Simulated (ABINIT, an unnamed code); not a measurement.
Computed results, one entry a study.

**RaF2 (Fm-3m): the gap against temperature**

It takes space group Fm-3m (No. 225, cubic). Conventional cell: a = 6.368 Å, b = 6.368 Å, c = 6.368 Å, α = 90.00°, β = 90.00°, γ = 90.00°. Nearest to Ra lie 8 F at 2.76 Å. Nearest to F lie 4 Ra at 2.76 Å. Farther neighbours and most contacts between anions are not listed.

* method: DFT PBE, scalar-relativistic, plane waves, PseudoDojo norm-conserving pseudopotentials
* program: ABINIT 10.8.3
* settings of one run: cutoff 36 Ha, 6×6×6 k-mesh, nonlocal form spherical harmonics, fixed occupations, tolvrs 1.00e-10, 2×2×2 q-mesh
* notes: The database entry behind the starting cell is an old determination (1936). The program’s warnings: ASR/=0 not allowed with q/=0 => ASR reset to 0 locally 
. These are harmonic frequencies at zero temperature: anharmonic shifts and linewidths and thermal expansion are left out. Spin-orbit coupling is left out, which can matter for the heavy elements here.
* volume per atom: 21.5 Å³
* highest optical zone-centre mode (no LO-TO term): 228.3 cm⁻¹
* lowest optical zone-centre mode: 166.9 cm⁻¹
* highest mode moved by the LO-TO term: 309.9 cm⁻¹
* mean high-frequency dielectric constant: 2.38
* largest Born charge in size (third of the trace): 2.63 e
* mean static dielectric constant: 8.22
* q mesh: 2×2×2
* lowest mode on the q mesh (acoustic ones at the zone centre apart): 49.3 cm⁻¹
* zero-point energy per atom: 30.4 meV
* heat capacity at 300 K: 23.5 J/(mol atoms K)
* vibrational entropy at 300 K: 35.0 J/(mol atoms K)
* Kohn-Sham gap on the mesh: 6.09 eV
* zero-point shift of the gap: -300 meV
* shift of the gap at 300 K: -654 meV
* imaginary modes on the q mesh: none

Electron-phonon coupling alone, on the mass shell and without the expansion of the lattice, changes the 6.09 eV Kohn-Sham gap of RaF2 (Fm-3m) by -300 meV at 0 K and by -654 meV at 300 K, in the last sum; the other sums gave -78, -155 and -210 meV at 0 K, so the value is not converged. At the PBE level the optical modes of RaF2 (Fm-3m) at the zone centre (no LO-TO term) run from 167 to 228 cm⁻¹.

Measured cost of this study's runs, whether or not they are used above (PBE, RaF2, 3 atoms), on shared hosts:

| program | run | k-mesh | cutoff | q-mesh | fine q-mesh | hardware | runs | wall time |
| --- | --- | --- | --- | --- | --- | --- | --- | --- |
| unnamed code | SCF | 6×6×6 | 979.6 eV | – | – | 4 threads of Arm Neoverse V2 | 2 | 1.1 to 1.6 s each |

Each time is that of one step. Some steps read the files of earlier runs, which need not all be listed here.

[Hosts, paths, dates, database ids (printed as entryN), source tags and the programs' standing remarks are cut or masked in the printed files.]
